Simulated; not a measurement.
# A convergence test on SnS2 (P-3m1): k mesh of the density

Aim: see how gap, energy and time of SnS2 (P-3m1) follow the k mesh of the density.

Main program and level: unnamed code; DFT, PBE, plane waves, PAW.

## Step 1: Set-up

The structure is trigonal, space group P-3m1 (No. 164). Conventional cell: a = 3.646 Å, b = 3.646 Å, c = 5.893 Å, α = 90.00°, β = 90.00°, γ = 120.00°. Nearest to Sn lie 6 S at 2.58 Å. S has 3 Sn at 2.58 Å nearest. Farther neighbours and most contacts between anions are not listed.

Geometry: measured lattice cell, ions relaxed with PBE; the structure entry is the Materials Project's. The runs that relaxed it are not among those shown. The default PAW set here is soft_2. Its files were made with PBE.

## Step 2: k mesh of the density: 3×3×2

File input.yaml:

```yaml
crystal:
  lattice:
    - [3.6456, 0.0, 0.0]
    - [-1.8228, 3.157182, 0.0]
    - [0.0, 0.0, 5.8934]
  atoms:
    - { symbol: Sn, position: [0.0, 0.0, 0.0] }
    - { symbol: S, position: [0.3333333333, 0.6666666667, 0.252241485] }
    - { symbol: S, position: [0.6666666667, 0.3333333333, 0.747758515] }
kpoints:
  mp_grid: { grid: [3, 3, 2] }
  band_path:
    path:
      - [0.0, 0.0, 0.0]
      - [0.50000001, -2.0e-08, 0.0]
      - [0.33333334, 0.33333331, 0.0]
      - [0.0, 0.0, 0.5]
      - [0.50000001, -2.0e-08, 0.5]
      - [0.33333334, 0.33333331, 0.5]
      - [0.066666668, 0.066666662, 0.0]
      - [0.50000001, -2.0e-08, 0.35]
      - [0.0, 0.4166666667, 0.25]
    npoints: 1
hamiltonian:
  xc: pbe
scf:
  occupations: { method: fixed }
  n_extra_bands: 5
output:
  eigenvalues: true
```

Launch:

```console
$ dft run input.yaml --threads 3 --pin off --max-ram 92160MiB --backend cuda --events-out ev --progress --plain --runs-dir out --devices 1 --max-vram 13GiB
```

Numbers of over 12 decimals in the logs are rounded to 6 here.

Output:

```text
scf.n_extra_bands = 5 over 13 filled bands (N_el = 26.0): the run solves 18 bands
GPUs: using 1 of 1 available (devices: 1).
Engine: dft, x86_64-unknown-linux-gnu
Pseudopotentials: kind: paw
Pseudopotential: Sn, paw, valence charge 14, recommended cutoff 420 eV (normal), Sn.paw
Pseudopotential: S, paw, valence charge 6, recommended cutoff 420 eV (normal), S.paw
Functional definition: PBE
  parameter kappa = 0.804
  parameter beta = 0.066725
  exchange = pbe_x(kappa = kappa, mu = beta*pi^2/3)
  correlation = pbe_c(beta = beta)
device memory: the entry about to start is reckoned to put 1.5 GiB on a device that reports 75.6 GiB free (of which the cap on the GPU budget leaves the run 13.0 GiB)
GPU FFT provider: cuFFT
GPU libraries: cuBLAS 13.8.2, cuFFT 12.4.0, cuSOLVER 12.3.4
Crystal: 3 atoms, lattice volume = 67.832 Å³
Basis set: ecut = 420 eV, 1315 PW (Γ)
Bands: 18, of which v1, the nominal top of the filled ones, is band 13 counted from 1 (12 counted from 0)
Symmetry: 12 space group operations
Space group: P-3m1 (ITA 164), of the structure as read, at distance tolerance 4.1e-5 Å
k-points: 6 of 18
Non-local potential: Sn, projectors of the file, l = 0: 2, l = 1: 2, l = 2: 2, l = 3: 2
Non-local potential: S, projectors of the file, l = 0: 2, l = 1: 2, l = 2: 2
PAW form: soft (Blöchl's): semilocal exchange-correlation on the pseudo side does not see the compensation charge
PAW one-centre angular grid: Sn, 590 points (default); XC on 64 Gauss nodes
PAW one-centre angular grid: S, 110 points (default); XC on 64 Gauss nodes
Initial density: superposition of atomic densities (neutral atoms: chi_scale 0, normalization atom), corrected by the library's trained network
Initial wavefunctions: pseudopotential atomic-orbital guess
GPU buffer pool allocated for 25000 grid points (all kernels)
GPU transforms: local potential and band sums: pruned to the plane-wave sphere, on 25×25×40
Functional: x = pbe(κ = 0.804, μ = 0.219515), c = pbe(β = 0.066725)
SCF iter   1: F=—  HF=-7829.099065 eV  |F-HF|=—  |Δ(HF+E_count)|=         —  Δρ=3.37e-3  dr2=8.86e-3  ethr=1.77e-3  ⟨swp⟩=5.0  Hψ=498  notcnv=0  defer=16
preconditioner: auto → Resta (q_TF=auto, 2.325 Å⁻¹)  ε∞=2.9  [insulator: Δε(μ)=1.881 eV  Ē_g=16.496 eV  n_scr=22 (ndim 8)  ℏωp=23.0 eV  f_vac=0.022  ε∞_Penn≈2.9]
SCF iter   2: F=—  HF=-7829.096616 eV  |F-HF|=—  |Δ(HF+E_count)|=   2.45e-3  Δρ=1.54e-3  dr2=1.64e-3  ethr=3.41e-5  ⟨swp⟩=2.7  Hψ=202  notcnv=0  defer=16
SCF iter   3: F=—  HF=-7829.096809 eV  |F-HF|=—  |Δ(HF+E_count)|=   1.93e-4  Δρ=5.72e-4  dr2=1.93e-4  ethr=6.32e-6  ⟨swp⟩=2.3  Hψ=151  notcnv=0  defer=16
SCF iter   4: F=—  HF=-7829.096914 eV  |F-HF|=—  |Δ(HF+E_count)|=   1.04e-4  Δρ=1.15e-4  dr2=1.02e-5  ethr=7.41e-7  ⟨swp⟩=2.3  Hψ=149  notcnv=0  defer=15
SCF iter   5: F=—  HF=-7829.097013 eV  |F-HF|=—  |Δ(HF+E_count)|=   9.89e-5  Δρ=2.86e-5  dr2=4.67e-7  ethr=3.91e-8  ⟨swp⟩=2.2  Hψ=151  notcnv=0  defer=6
SCF iter   6: F=-7829.097014 eV  HF=-7829.097014 eV  |F-HF|=9.19e-9  |Δ(HF+E_count)|=   1.21e-6  Δρ=3.85e-6  dr2=9.97e-9  ethr=3.85e-10  ⟨swp⟩=8.8  Hψ=512  notcnv=0
SCF 1 converged in 6 iterations: F = -7829.097014 eV  dr2 = 9.97e-9
[...]
device memory: the entry about to start is reckoned to put 0.5 GiB on a device that reports 75.3 GiB free (of which the cap on the GPU budget leaves the run 13.0 GiB)
NSCF: frozen V_eff on 9 k-points, pencils in batches of 32, up to order 80
SCF converged after 6 iterations
Free energy (F): -7829.097014 eV
Harris-Foulkes:  -7829.097014 eV  (|F-HF|=9.19e-9)
Internal energy: -7829.097014 eV  (E = F + TS)
E sigma→0 (E₀):  -7829.097014 eV
Fermi energy:    6.577701 eV
--- Per-component energies (eV) ---
  E_band       = -117.374167
  E_kinetic    = 402.211909
  E_local      = -1576.203511  (includes V_loc(G=0)·N_el)
  E_nonlocal   = 27.008157
  E_hartree    = 837.146042
  E_xc         = -575.083472
  E_vxc        = -269.267740  (∫ρ·V_xc dr)
  E_paw        = -5343.564809  (= ΣΔE_a)
  E_vpaw       = -375.410562  (= ΣTr[D̂ρ^β])
  E_aug_tail   = 0.000003  (compensation charges beyond the density's cutoff)
  E_ewald      = -1600.611332
  E_smearing   = -0.000000  (= −TS)
  E_closure    = 0.000000  (closes the sum)
  Σ components = -7829.097014   (vs F -7829.097014, Δ=0.00e0)
--- Band table (eV; the first three rows and the last of 6) ---
  k-point 0: bands = [... 9 lower, 5.9980, 6.2630, 6.2630, 6.5777, 8.4867, 10.2584, 12.0123, 12.0123, ... 1 higher]
  k-point 1: bands = [... 9 lower, 5.9047, 5.9047, 6.4085, 6.4085, 9.6860, 10.3256, 11.7477, 11.7477, ... 1 higher]
  k-point 2: bands = [... 9 lower, 3.8811, 4.4143, 6.1017, 6.4058, 8.6929, 11.2398, 12.7156, 12.8584, ... 1 higher]
  k-point 5: bands = [... 9 lower, 2.5327, 3.0126, 6.2417, 6.2417, 9.5747, 11.8303, 11.8303, 13.5681, ... 1 higher]
```

The job ended after 6.5 s (1 × NVIDIA H100 80GB HBM3 (shared by 6 runs) with 3 threads of AMD EPYC 7R13 (Zen 3), shared host; peak memory 0.9 GiB; 2.6 s of CPU time).

Numbers from this step:

```
gap                  : 1.362 eV
valence top at       : k = (0.067, 0.067, 0.000)
conduction bottom at : k = (0.500, 0.000, 0.350)
least direct gap     : 1.858 eV
```

The gap is indirect, with the least direct gap 0.50 eV higher.

## Step 3: k mesh of the density: 6×6×2

Changes to input.yaml since step 2:

```diff
@@ -10,3 +10,3 @@
 kpoints:
-  mp_grid: { grid: [3, 3, 2] }
+  mp_grid: { grid: [6, 6, 2] }
   band_path:
@@ -30 +30,5 @@
   eigenvalues: true
+  write_density: true
+  write_potential: true
+  elf: true
+  volumetric_format: npy
```

Output:

```text
[...]
GPUs: using 1 of 1 available (devices: 1).
[...]
GPU FFT provider: cuFFT
GPU libraries: cuBLAS 13.8.2, cuFFT 12.4.0, cuSOLVER 12.3.4
Crystal: 3 atoms, lattice volume = 67.832 Å³
Basis set: ecut = 420 eV, 1315 PW (Γ)
Bands: 18, of which v1, the nominal top of the filled ones, is band 13 counted from 1 (12 counted from 0)
[... 1 set-up line as in the run before ...]
[...]
k-points: 14 of 72
[...]
--- Band table (eV; the first three rows and the last of 14) ---
  k-point 0: bands = [... 9 lower, 5.9449, 6.2053, 6.2053, 6.5233, 8.4550, 10.2352, 11.9967, 11.9967, ... 1 higher]
  k-point 1: bands = [... 9 lower, 5.8512, 5.8512, 6.3503, 6.3503, 9.6542, 10.3031, 11.7336, 11.7336, ... 1 higher]
  k-point 2: bands = [... 9 lower, 5.1672, 5.1880, 6.4356, 6.4910, 9.4009, 11.0285, 12.0246, 12.4517, ... 1 higher]
  k-point 13: bands = [... 9 lower, 2.4940, 2.9747, 6.1863, 6.1863, 9.5310, 11.8046, 11.8046, 13.5502, ... 1 higher]
[key lines of the parts left out:]
SCF converged after 7 iterations
Free energy (F): -7829.413994 eV
Fermi energy:    6.523254 eV
```

The job ended after 5 s (1 × NVIDIA H100 80GB HBM3 (shared by 6 runs) with 3 threads; peak memory 0.9 GiB).

This step gave:

```yaml
gap: 1.382 eV
valence_top_at: k = (0.067, 0.067, 0.000)
conduction_bottom_at: k = (0.500, 0.000, 0.350)
least_direct_gap: 1.884 eV
```

The gap is 1.382 eV, +0.020 eV from the run before at this level.

## Step 4: k mesh of the density: 12×12×4 (the default)

input.yaml, the sections that differ from step 3:

```yaml
kpoints:
  mp_grid: { grid: [12, 12, 4] }
  band_path:
    path:
      - [[0.0, 0.0, 0.0], [0.50000001, -2.0e-08, 0.0], [0.33333334, 0.33333331, 0.0], [0.0, 0.0, 0.0], [0.0, 0.0, 0.5], [0.50000001, -2.0e-08, 0.5], [0.33333334, 0.33333331, 0.5], [0.0, 0.0, 0.5]]
      - [[0.50000001, -2.0e-08, 0.5], [0.50000001, -2.0e-08, 0.0]]
      - [[0.33333334, 0.33333331, 0.5], [0.33333334, 0.33333331, 0.0]]
    npoints: 10
scf:
  occupations: { method: fermi_dirac, width: 0.02 }
  n_extra_bands: 5
# crystal, hamiltonian, output: as in step 3
```

Output:

```text
[...]
GPUs: using 1 of 1 available (devices: 1).
[...]
GPU FFT provider: cuFFT
GPU libraries: cuBLAS 13.8.2, cuFFT 12.4.0, cuSOLVER 12.3.4
Crystal: 3 atoms, lattice volume = 67.832 Å³
Basis set: ecut = 420 eV, 1315 PW (Γ)
Bands: 18, of which v1, the nominal top of the filled ones, is band 13 counted from 1 (12 counted from 0)
[... 1 set-up line as in the run before ...]
[...]
k-points: 69 of 576
[...]
--- Band table (eV; the first three rows and the last of 69) ---
  k-point 0: bands = [... 9 lower, 5.9439, 6.2043, 6.2043, 6.5233, 8.4547, 10.2346, 11.9961, 11.9961, ... 1 higher]
  k-point 1: bands = [... 9 lower, 5.8887, 5.8887, 6.2849, 6.2849, 9.1683, 10.2744, 11.8603, 11.8603, ... 1 higher]
  k-point 2: bands = [... 9 lower, 5.8502, 5.8502, 6.3492, 6.3492, 9.6539, 10.3025, 11.7331, 11.7331, ... 1 higher]
  k-point 68: bands = [... 9 lower, 2.4935, 2.9738, 6.1859, 6.1859, 9.5303, 11.8045, 11.8045, 13.5501, ... 1 higher]
[key lines of the parts left out:]
SCF converged after 6 iterations
Free energy (F): -7829.414707 eV
Fermi energy:    7.261493 eV
```

Elapsed: 9.2 s, on 1 × NVIDIA H100 80GB HBM3 (shared by 6 runs) with 3 threads; peak memory 0.93 GiB; 11 s of CPU time.

Numbers from this step:

- gap: 1.382 eV
- valence top at: k = (0.067, 0.067, 0.000)
- conduction bottom at: k = (0.500, 0.000, 0.350)
- least direct gap: 1.885 eV

The gap is 1.382 eV, −0.001 eV from the run before at this level.

## Step 5: k mesh of the density: 12×12×6

input.yaml, the sections that differ from step 4:

```yaml
kpoints:
  mp_grid: { grid: [12, 12, 6] }
  band_path:
    path:
      - [0.0, 0.0, 0.0]
      - [0.50000001, -2.0e-08, 0.0]
      - [0.33333334, 0.33333331, 0.0]
      - [0.0, 0.0, 0.5]
      - [0.50000001, -2.0e-08, 0.5]
      - [0.33333334, 0.33333331, 0.5]
      - [0.066666668, 0.066666662, 0.0]
      - [0.50000001, -2.0e-08, 0.35]
      - [0.0, 0.4166666667, 0.25]
    npoints: 1
scf:
  occupations: { method: fixed }
  n_extra_bands: 5
output:
  eigenvalues: true
# crystal, hamiltonian: as in step 4
```

Output:

```text
[...]
GPUs: using 1 of 1 available (devices: 1).
[...]
GPU FFT provider: cuFFT
GPU libraries: cuBLAS 13.8.2, cuFFT 12.4.0, cuSOLVER 12.3.4
Crystal: 3 atoms, lattice volume = 67.832 Å³
Basis set: ecut = 420 eV, 1315 PW (Γ)
Bands: 18, of which v1, the nominal top of the filled ones, is band 13 counted from 1 (12 counted from 0)
[... 1 set-up line as in the run before ...]
[...]
k-points: 100 of 864
[...]
--- Band table (eV; the first three rows and the last of 100) ---
  k-point 0: bands = [... 9 lower, 5.9440, 6.2044, 6.2044, 6.5234, 8.4548, 10.2346, 11.9961, 11.9961, ... 1 higher]
  k-point 1: bands = [... 9 lower, 5.9131, 5.9742, 6.2479, 6.2479, 8.8640, 10.2552, 11.9270, 11.9270, ... 1 higher]
  k-point 2: bands = [... 9 lower, 5.8682, 5.8682, 6.3184, 6.3184, 9.4242, 10.2910, 11.7958, 11.7958, ... 1 higher]
  k-point 99: bands = [... 9 lower, 2.4936, 2.9739, 6.1859, 6.1859, 9.5303, 11.8045, 11.8045, 13.5501, ... 1 higher]
[key lines of the parts left out:]
SCF converged after 7 iterations
Free energy (F): -7829.414719 eV
Fermi energy:    6.549954 eV
```

Run time: 6 s. Hardware: 1 × NVIDIA H100 80GB HBM3 (shared by 6 runs) with 3 threads; peak memory 0.9 GiB.

Numbers from this step:

| Item | Value |
| --- | --- |
| gap | 1.375 eV |
| valence top at | k = (0.067, 0.067, 0.000) |
| conduction bottom at | k = (0.000, 0.417, 0.333) |
| least direct gap | 1.885 eV |

The gap is 1.375 eV, −0.007 eV from the run before at this level.

## Step 6: The series

Differences are against the last row; a negative gap means that bands overlap, and a run with a band path holds that path's time. Times are wall times on 1 × NVIDIA H100 80GB HBM3 (shared by 6 runs) with 3 threads of AMD EPYC 7R13 (Zen 3), shared host, good to a factor of about two.

```csv
k mesh of the density,gap (eV),direct gap (eV),gap error (eV),energy error (meV/atom),irreducible k,time
3×3×2,1.362,1.858,−0.013,+105.9,6,6.5 s
6×6×2,1.382,1.884,+0.008,+0.2,14,5 s
12×12×4,1.382,1.885,+0.007,+0.0,69,9.2 s
12×12×6,1.375,1.885,+0.000,+0.0,100,6 s
```

## Step 7: What came out

| Quantity | Value |
| --- | --- |
| 3×3×2 | 1.362 eV |
| 6×6×2 | 1.382 eV |
| 12×12×4 | 1.382 eV |
| 12×12×6 | 1.375 eV |

The gap holds to 0.02 eV from 3×3×2 on, the cheapest setting tried. At 3×3×2 the gap is off by −0.013 eV and the energy by +106 meV/atom. The gap is read over the mesh and added points near the edges, so meshes differ mainly through the density and, for a hybrid, the exchange operator.

[Paths, hosts, dates, memory and timing lines, banners, echoed tables and standing remarks are left out of the program output.]

[Logs are printed without paths, hosts, clocks, repeated set-up lines and the standing remarks that a program may print on its own settings, such as how far it seeks lower states.]

[Runs of the session that timed out or met a known fault of the program may be left out.]

[Cells called generated may have been cut or substituted from an entry of the Crystallography Open Database or the Materials Project.]

[Hosts, paths, dates, database ids (printed as entryN), source tags and the programs' standing remarks are cut or masked in the printed files.]
